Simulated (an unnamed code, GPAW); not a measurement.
# Accuracy in the optics of NiS2 (model structure)

Settings are changed, step by step, from a base run on NiS2 (model structure). The cell was made here by substitution or stacking, whether or not such a phase is known. The cell is first relaxed with the unnamed code.

Method: DFT, RPBE, plane-wave PAW (GPAW data sets), scalar-relativistic, RPA, optical limit, in GPAW 26.7.0.

Most raw output is cut from this account.

## 1. Set-up

The cell holds 3 atoms: 1 Ni and 2 S. Cell: a = 3.573 Å, b = 3.573 Å, c = 28.647 Å, α = 90.0°, β = 90.0°, γ = 60.0°. All O replaced by S in a single layer of NiO2. Vacuum lies along c. The height across the vacuum is the one that the program set for its solve, not the one typed.

## 2. Relaxation

The structure was built or cut out here, so it is relaxed before any spectrum is computed.

This step: DFT, RPBE, plane-wave PAW, default files, scalar-relativistic, relaxation (unnamed code).

input.yaml

```yaml
crystal:
  lattice:
    - [3.5732378597, 0.0, 0.0]
    - [1.7866189298, 3.0945147603, 0.0]
    - [0.0, 0.0, 17.90212731]
  atoms:
    - { symbol: Ni, position: [0.3333333333, 0.3333333333, 0.5], spin: 1.0 }
    - { symbol: S, position: [0.0, 0.0, 0.5676938] }
    - { symbol: S, position: [0.6666666667, 0.6666666667, 0.4323062] }
  periodic: [true, true, false]
magnetization:
  spin_polarized: true
kpoints:
  mp_grid: { grid: [7, 7, 1] }
scf:
  occupations: { method: fermi_dirac, width: 0.05 }
hamiltonian:
  xc: rpbe
output:
  forces: true
  stress: true
  write_density: true
  write_potential: true
  elf: true
  volumetric_format: npy
relax:
  f_tol: 0.02
  max_steps: 50
  cell: {}
```

Command:

```
> dft run input.yaml --threads 1 --pin off --max-ram 4096MiB --backend cpu --events-out ev --progress --plain --runs-dir out
```

The job ended after 58 s (1 thread of Arm Neoverse V1, shared host; peak memory 0.54 GiB).

With the open boundary the program solves in a cell lengthened to 28.6 Å along the normal; volumes below are of that cell.

Relaxation path:

| step | energy less that of the first step (eV) | largest force component (eV/Å) | volume (Å³) |
| --- | --- | --- | --- |
| 1 | 0.0000 | 1.0154 | 316.77 |
| 2 | -0.2373 | 0.3549 | 301.33 |
| 3 | -0.3000 | 0.2185 | 279.08 |
| 4 | -0.3077 | 0.0293 | 284.02 |
| 5 | -0.3078 | 0.0000 | 283.48 |
| 6* | -0.3067 | 0.0001 | 283.48 |

Relaxation steps marked * repeat the geometry before them on a plane-wave basis chosen anew for their cell, so energy and pressure can jump there.

The run keeps the 12 symmetry operations that it works with, so distortions that break them were not tested.

| cell as run | before | after | change |
| --- | --- | --- | --- |
| a (Å) | 3.573 | 3.380 | -5.4 % |
| b (Å) | 3.573 | 3.380 | -5.4 % |

The atoms that moved most (Å, along periodic axes as changes of fractional coordinates times the final cell, across vacuum about the mean position):

| atom | dx | dy | dz | length |
| --- | --- | --- | --- | --- |
| S2 | 0.000 | 0.000 | -0.037 | 0.037 |
| S3 | 0.000 | 0.000 | 0.037 | 0.037 |

The relaxed structure:

```xyz
3
Lattice="3.3803 0.0000 0.0000 1.6901 2.9274 0.0000 0.0000 0.0000 28.6475" Properties=species:S:1:pos:R:3
Ni    1.6901    0.9758    8.9511
S     0.0000    0.0000   10.1262
S     3.3803    1.9516    7.7759
```

The relaxation ends with a largest force component of 8.2e-5 eV/Å. No moment survives the cycle: this start ends non-magnetic.

## 3. Ground state

First the ground state: is it a metal or has it a gap?

This step: DFT, RPBE, plane-wave PAW (GPAW data sets), scalar-relativistic, ground state (GPAW 26.7.0).

The cell differs from the one that the last finished run ended in (c 28.647 → 17.902 Å).

gs.py

```python
from ase import Atoms
from ase.dft.bandgap import bandgap
from gpaw import GPAW, PW, FermiDirac

atoms = Atoms(['Ni', 'S', 'S'],
              cell=[[3.380258350292, 0.000000000029, 0.000000000000],
                    [1.690129175121, 2.927389602722, 0.000000000000],
                    [0.000000000000, 0.000000000000, 17.902127310000]],
              scaled_positions=[[0.333333333333, 0.333333333333, 0.500000000000],
                                [1.000000000000, 1.000000000000, 0.565642672700],
                                [0.666666666667, 0.666666666667, 0.434357327300]],
              pbc=[True, True, False])
atoms.set_initial_magnetic_moments([1.0, 0.0, 0.0])
atoms.calc = GPAW(mode=PW(500), xc='RPBE', kpts={'size': (8, 8, 1), 'gamma': True},
                  occupations=FermiDirac(0.05), maxiter=150, txt='gs.txt')
print('energy (eV)', atoms.get_potential_energy())
print('Fermi level (eV)', atoms.calc.get_fermi_level())
print('valence electrons', atoms.calc.get_number_of_electrons())
print('gap (eV)', bandgap(atoms.calc, output=None)[0])
print('direct gap (eV)', bandgap(atoms.calc, direct=True, output=None)[0])
print('moments', atoms.get_magnetic_moments().round(3).tolist())
atoms.calc.write('gs.gpw')
```

Command:

```
> OMP_NUM_THREADS=1 python gs.py
```

Read-outs, printed or worked out from the files:

| Property | Result |
| --- | --- |
| energy | -15.03 eV |
| Fermi energy | -2.192 eV |
| gap on the k-mesh | 0.7040 eV |
| direct gap on the mesh | 1.105 eV |
| electrons | 28 |

There is a gap, 0.70 eV on this mesh (points off the mesh can give less), so no carriers' term is needed.

## 4. Bands for the response

At the fixed density, many empty bands are solved on the mesh of the response, since the spectrum sums over them.

This step: DFT, RPBE, plane-wave PAW (GPAW data sets), scalar-relativistic, bands at fixed density (GPAW 26.7.0).

nscf.py

```python
from ase.dft.bandgap import bandgap
from gpaw import GPAW, FermiDirac

calc = GPAW('gs.gpw').fixed_density(kpts={'size': (24, 24, 1), 'gamma': True}, nbands=53, convergence={'bands': 47},
                                    occupations=FermiDirac(0.001), txt='nscf.txt')
print('gap (eV)', bandgap(calc, output=None)[0])
print('direct gap (eV)', bandgap(calc, direct=True, output=None)[0])
print('top band over the Fermi level (eV)', min(calc.get_eigenvalues(kpt=k)[46] for k in range(len(calc.get_ibz_k_points()))) - calc.get_fermi_level())
calc.write('full.gpw', mode='all')
```

Command:

```
> OMP_NUM_THREADS=1 python nscf.py
```

Read-outs, printed or worked out from the files:

* gap on the k-mesh: 0.6799 eV
* direct gap on the mesh: 0.9090 eV

## 5. Dielectric function, RPA

Local fields let the induced charge screen the field inside the cell, which as a rule lowers ε, most along directions where the density is uneven.

This step: DFT, RPBE, plane-wave PAW (GPAW data sets), scalar-relativistic, RPA, optical limit (GPAW 26.7.0).

df.py

```python
from gpaw.response.df import DielectricFunction

df = DielectricFunction('full.gpw', frequencies={'type': 'nonlinear', 'domega0': 0.03, 'omega2': 8},
                        ecut=30,
                        eta=0.2,
                        nbands=47,
                        truncation='2D',
                        txt='df.txt')
for direction in ['x', 'z']:
    df.get_polarizability(xc='RPA', direction=direction, filename=f'df_{direction}.csv')
```

Command:

```
> OMP_NUM_THREADS=1 python df.py
```

Read-outs, printed or worked out from the files:

* static polarisability along x: 10.57 Å
* strongest absorbance peak: 1.453 eV
* peak absorbance: 10.29 %

Values under the direct gap are tails of Lorentzian lines. The absorbance of the free sheet, E ∥ x by photon energy; read off at these points:

| photon energy (eV) | absorbance of the free sheet, E ∥ x (%) |
| --- | --- |
| 0.00 | 0 |
| 0.50 | 0.444 |
| 1.00 | 5.53 |
| 1.50 | 10.2 |
| 2.00 | 9.01 |
| 2.50 | 7.59 |
| 3.00 | 7.95 |
| 3.50 | 6.91 |
| 4.00 | 5.99 |
| 4.50 | 3.77 |
| 5.00 | 4.04 |
| 5.50 | 4.94 |
| 6.00 | 3.94 |
| 6.50 | 2.95 |
| 7.00 | 5.06 |
| 7.50 | 6.69 |
| 8.00 | 8.55 |
| 8.21 | 9.11 |
| 8.50 | 8.52 |
| 9.00 | 6.80 |
| 9.50 | 7.31 |
| 10.00 | 7.18 |
| 10.50 | 7.57 |
| 11.00 | 8.79 |
| 11.50 | 9.16 |
| 11.87 | 9.57 |
| 12.00 | 9.30 |
| 12.50 | 7.79 |
| 13.00 | 6.41 |
| 13.50 | 5.30 |
| 14.00 | 5.10 |
| 14.50 | 4.96 |
| 15.00 | 5.21 |
| 15.50 | 5.08 |
| 16.00 | 4.79 |
| 16.50 | 4.80 |
| 17.00 | 4.98 |
| 17.50 | 4.12 |
| 18.00 | 3.75 |
| 18.50 | 3.55 |

The most distinct maxima of the absorbance of the free sheet, E ∥ x lie at 1.45, 8.21 and 11.87 eV, the highest at 1.45 eV. 

## 6. Broadening, 0.02 eV

Only the lines' width or shape changes, not the transitions.

df.py, as its differences from that of step 5:

```diff
@@ -4,3 +4,3 @@
                         ecut=30,
-                        eta=0.2,
+                        eta=0.02,
                         nbands=47,
@@ -8,3 +8,3 @@
                         txt='df.txt')
-for direction in ['x', 'z']:
+for direction in ['x']:
     df.get_polarizability(xc='RPA', direction=direction, filename=f'df_{direction}.csv')
```

Command:

```
> OMP_NUM_THREADS=1 python df.py
```

Numbers from this step:

- static polarisability along x: 10.77 Å

The sum runs over mesh points 0.09 Å⁻¹ apart with no interpolation, so peaks are partly noise of the mesh; over so small a direct gap single mesh points weigh heavily, so ε∞, n and their changes from run to run can be far off.

The absorbance of the free sheet has structure finer than the step of the table below, so its rows give means over 1 eV, whole bins alone (the curve runs from 0 to 18.6 eV). Peaks (eV: height): base run 1.5: 10.3, 8.2: 9.11, 11.9: 9.58; broadening, 0.02 eV 1.2: 13.9, 1.3: 16.1, 1.5: 16.0, 1.7: 12.7, 2.0: 11.5, 8.1: 12.7, 11.9: 11.3.

The runs together. The absorbance of the free sheet by photon energy; means over each step:

| photon energy (eV) | base run (%) | broadening, 0.02 eV (%) |
| --- | --- | --- |
| 1 | 5.48 | 6.83 |
| 2 | 8.92 | 9.21 |
| 3 | 7.66 | 7.88 |
| 4 | 5.52 | 5.15 |
| 5 | 4.24 | 3.95 |
| 6 | 3.88 | 3.49 |
| 7 | 4.99 | 4.93 |
| 8 | 8.13 | 8.69 |
| 9 | 7.19 | 6.83 |
| 10 | 7.31 | 7.31 |
| 11 | 8.62 | 8.90 |
| 12 | 8.96 | 9.48 |
| 13 | 6.44 | 6.26 |
| 14 | 5.09 | 4.81 |
| 15 | 5.15 | 5.15 |
| 16 | 4.86 | 4.79 |
| 17 | 4.77 | 4.90 |
| 18 | 3.76 | 3.59 |

The static polarisability goes from 10.6 to 10.8 Å.

## 7. Fewer bands

Against step 5, at the same geometry, the band count changes.

How many empty bands does the window need?

df.py, as its differences from that of step 6:

```diff
@@ -4,4 +4,4 @@
                         ecut=30,
-                        eta=0.02,
-                        nbands=47,
+                        eta=0.2,
+                        nbands=25,
                         truncation='2D',
```

Command:

```
> OMP_NUM_THREADS=1 python df.py
```

Read-outs, printed or worked out from the files:

* static polarisability along x: 10.47 Å
* strongest absorbance peak: 1.454 eV
* peak absorbance: 10.26 %

The runs together. The absorbance of the free sheet by photon energy; read off at these points:

| photon energy (eV) | base run (%) | fewer bands (%) |
| --- | --- | --- |
| 0.0 | 0 | 0 |
| 1.0 | 5.53 | 5.52 |
| 1.5 | 10.2 | 10.2 |
| 2.0 | 9.01 | 9.02 |
| 3.0 | 7.95 | 8.02 |
| 4.0 | 5.99 | 6.03 |
| 5.0 | 4.04 | 4.08 |
| 5.5 | 4.94 | 4.99 |
| 6.0 | 3.94 | - |
| 7.0 | 5.06 | - |
| 8.0 | 8.55 | - |
| 8.2 | 9.11 | - |
| 9.0 | 6.80 | - |
| 10.0 | 7.18 | - |
| 11.0 | 8.79 | - |
| 11.9 | 9.53 | - |
| 12.0 | 9.30 | - |
| 13.0 | 6.41 | - |
| 14.0 | 5.10 | - |
| 15.0 | 5.21 | - |
| 16.0 | 4.79 | - |
| 17.0 | 4.98 | - |
| 18.0 | 3.75 | - |

The static polarisability goes from 10.6 to 10.5 Å and the strongest peak stays at 1.45 eV.

## 8. Local-field cutoff, 15 eV

Local fields come from the short-wavelength part of the response; the cutoff sets how many plane waves describe it.

df.py

```python
from gpaw.response.df import DielectricFunction

df = DielectricFunction('full.gpw', frequencies={'type': 'nonlinear', 'domega0': 0.03, 'omega2': 8},
                        ecut=15,
                        eta=0.2,
                        nbands=47,
                        truncation='2D',
                        txt='df.txt')
for direction in ['z']:
    df.get_polarizability(xc='RPA', direction=direction, filename=f'df_{direction}.csv')
```

Command:

```
> OMP_NUM_THREADS=1 python df.py
```

The local-field cutoff is low, so local fields may not be converged.

The runs together. The Im polarisability per area by photon energy; read off at these points:

| photon energy (eV) | base run (Å) | local-field cutoff, 15 eV (Å) |
| --- | --- | --- |
| 0.00 | 0 | 0 |
| 0.50 | 0.00170 | 0.00181 |
| 1.00 | 0.00533 | 0.00570 |
| 1.50 | 0.0228 | 0.0244 |
| 2.00 | 0.0493 | 0.0526 |
| 2.50 | 0.0371 | 0.0434 |
| 3.00 | 0.0534 | 0.0637 |
| 3.14 | 0.0587 | 0.0652 |
| 3.50 | 0.0314 | 0.0303 |
| 4.00 | 0.0175 | 0.0182 |
| 4.50 | 0.0191 | 0.0206 |
| 5.00 | 0.0293 | 0.0295 |
| 5.50 | 0.0406 | 0.0391 |
| 6.00 | 0.103 | 0.0984 |
| 6.50 | 0.0766 | 0.0739 |
| 7.00 | 0.112 | 0.117 |
| 7.50 | 0.141 | 0.138 |
| 8.00 | 0.146 | 0.127 |
| 8.50 | 0.126 | 0.0980 |
| 9.00 | 0.0940 | 0.0742 |
| 9.50 | 0.0868 | 0.0660 |
| 10.00 | 0.0907 | 0.0746 |
| 10.50 | 0.117 | 0.107 |
| 11.00 | 0.127 | 0.114 |
| 11.50 | 0.143 | 0.124 |
| 12.00 | 0.142 | 0.126 |
| 12.50 | 0.157 | 0.137 |
| 13.00 | 0.174 | 0.152 |
| 13.50 | 0.188 | 0.159 |
| 14.00 | 0.193 | 0.153 |
| 14.50 | 0.187 | 0.155 |
| 15.00 | 0.174 | 0.167 |
| 15.50 | 0.192 | 0.189 |
| 16.00 | 0.215 | 0.203 |
| 16.50 | 0.233 | 0.215 |
| 17.00 | 0.233 | 0.227 |
| 17.50 | 0.266 | 0.265 |
| 18.00 | 0.328 | 0.340 |
| 18.50 | 0.375 | 0.397 |

## 9. Tetrahedron sum

Tetrahedron integration interpolates energies linearly between mesh points.

df.py

```python
from gpaw.response.df import DielectricFunction

df = DielectricFunction('full.gpw', frequencies={'type': 'nonlinear', 'domega0': 0.03, 'omega2': 8},
                        ecut=30,
                        eta=0.2,
                        nbands=47,
                        truncation='2D',
                        integrationmode='tetrahedron integration',
                        txt='df.txt')
for direction in ['x']:
    df.get_polarizability(xc='RPA', direction=direction, filename=f'df_{direction}.csv')
```

Command:

```
> OMP_NUM_THREADS=1 python df.py
```

Numbers from this step:

| Item | Value |
| --- | --- |
| static polarisability along x | 10.39 Å |
| peak absorbance | 9.705 % |

The tetrahedron sum gives smoother curves; where it departs from the point sum, at least one of the two isn't converged on this mesh.

The absorbance of the free sheet has structure finer than the step of the table below, so its rows give means over 1 eV, whole bins alone (the curve runs from 0 to 18.6 eV). Peaks (eV: height): base run 1.5: 10.3, 8.2: 9.11, 11.9: 9.58; tetrahedron sum 1.5: 9.71, 5.4: 5.15, 8.3: 8.45, 11.9: 9.42.

The runs together. The absorbance of the free sheet by photon energy; means over each step:

| photon energy (eV) | base run (%) | tetrahedron sum (%) |
| --- | --- | --- |
| 1 | 5.48 | 5.37 |
| 2 | 8.92 | 8.61 |
| 3 | 7.66 | 7.94 |
| 4 | 5.52 | 5.37 |
| 5 | 4.24 | 4.44 |
| 6 | 3.88 | 3.90 |
| 7 | 4.99 | 5.36 |
| 8 | 8.13 | 7.71 |
| 9 | 7.19 | 7.35 |
| 10 | 7.31 | 7.48 |
| 11 | 8.62 | 8.44 |
| 12 | 8.96 | 8.75 |
| 13 | 6.44 | 6.49 |
| 14 | 5.09 | 5.09 |
| 15 | 5.15 | 5.02 |
| 16 | 4.86 | 4.76 |
| 17 | 4.77 | 4.59 |
| 18 | 3.76 | 3.72 |

The static polarisability goes from 10.6 to 10.4 Å and the strongest peak stays at 1.45 eV.

## 10. The ladder

Missteps, static runs and runs along another axis are left out of this table.

The runs compared:

| no. | run | static polarisability along x (Å) |
| --- | --- | --- |
| 1 | dielectric function, RPA | 10.57 |
| 2 | broadening, 0.02 eV (k not converged) | 10.77 |
| 3 | fewer bands | 10.47 |
| 4 | tetrahedron sum | 10.39 |

## 11. What came out

```yaml
static_polarisability_along_x: 10.6 Å
strongest_absorbance_peak: 1.45 eV
peak_absorbance: 10.3 %
```

What this shows: The static polarisability moves most in “broadening, 0.02 eV” (+2 %) and “tetrahedron sum” (-2 %). It changes by under 1 % in “fewer bands”. In the base run the highest peak of the absorbance is 10.3 % of normally incident light, at 1.45 eV (E ∥ x, up to 19 eV). Across the runs of step 10 the static polarisability along x runs from 10.4 Å (tetrahedron sum) to 10.8 Å (broadening, 0.02 eV (k not converged)). Excitons and phonon-assisted transitions are missing; RPBE gaps are as a rule too small, which pulls the onset down and the polarisability up. The magnetic state comes from one start and need not be the lowest. The sum runs over mesh points, so small or evenly spaced maxima can still be ripples of the mesh. The curves end at 19 eV, about where the summed bands run out. GPAW gives the polarisability directly, with the Coulomb interaction cut off across the sheet. In this version of GPAW the matrix elements of the optical limit are incomplete, which can lower ε − 1 by up to a tenth where first-row anions or d states rule, and shift it by more in d metals.

[Machine, clock and banner lines and Python warnings are left out of the logs.]

[Logs are printed without paths, hosts, clocks, repeated set-up lines and the standing remarks that a program may print on its own settings, such as how far it seeks lower states.]

[Hosts, paths, dates, database ids (printed as entryN), source tags and the programs' standing remarks are cut or masked in the printed files.]
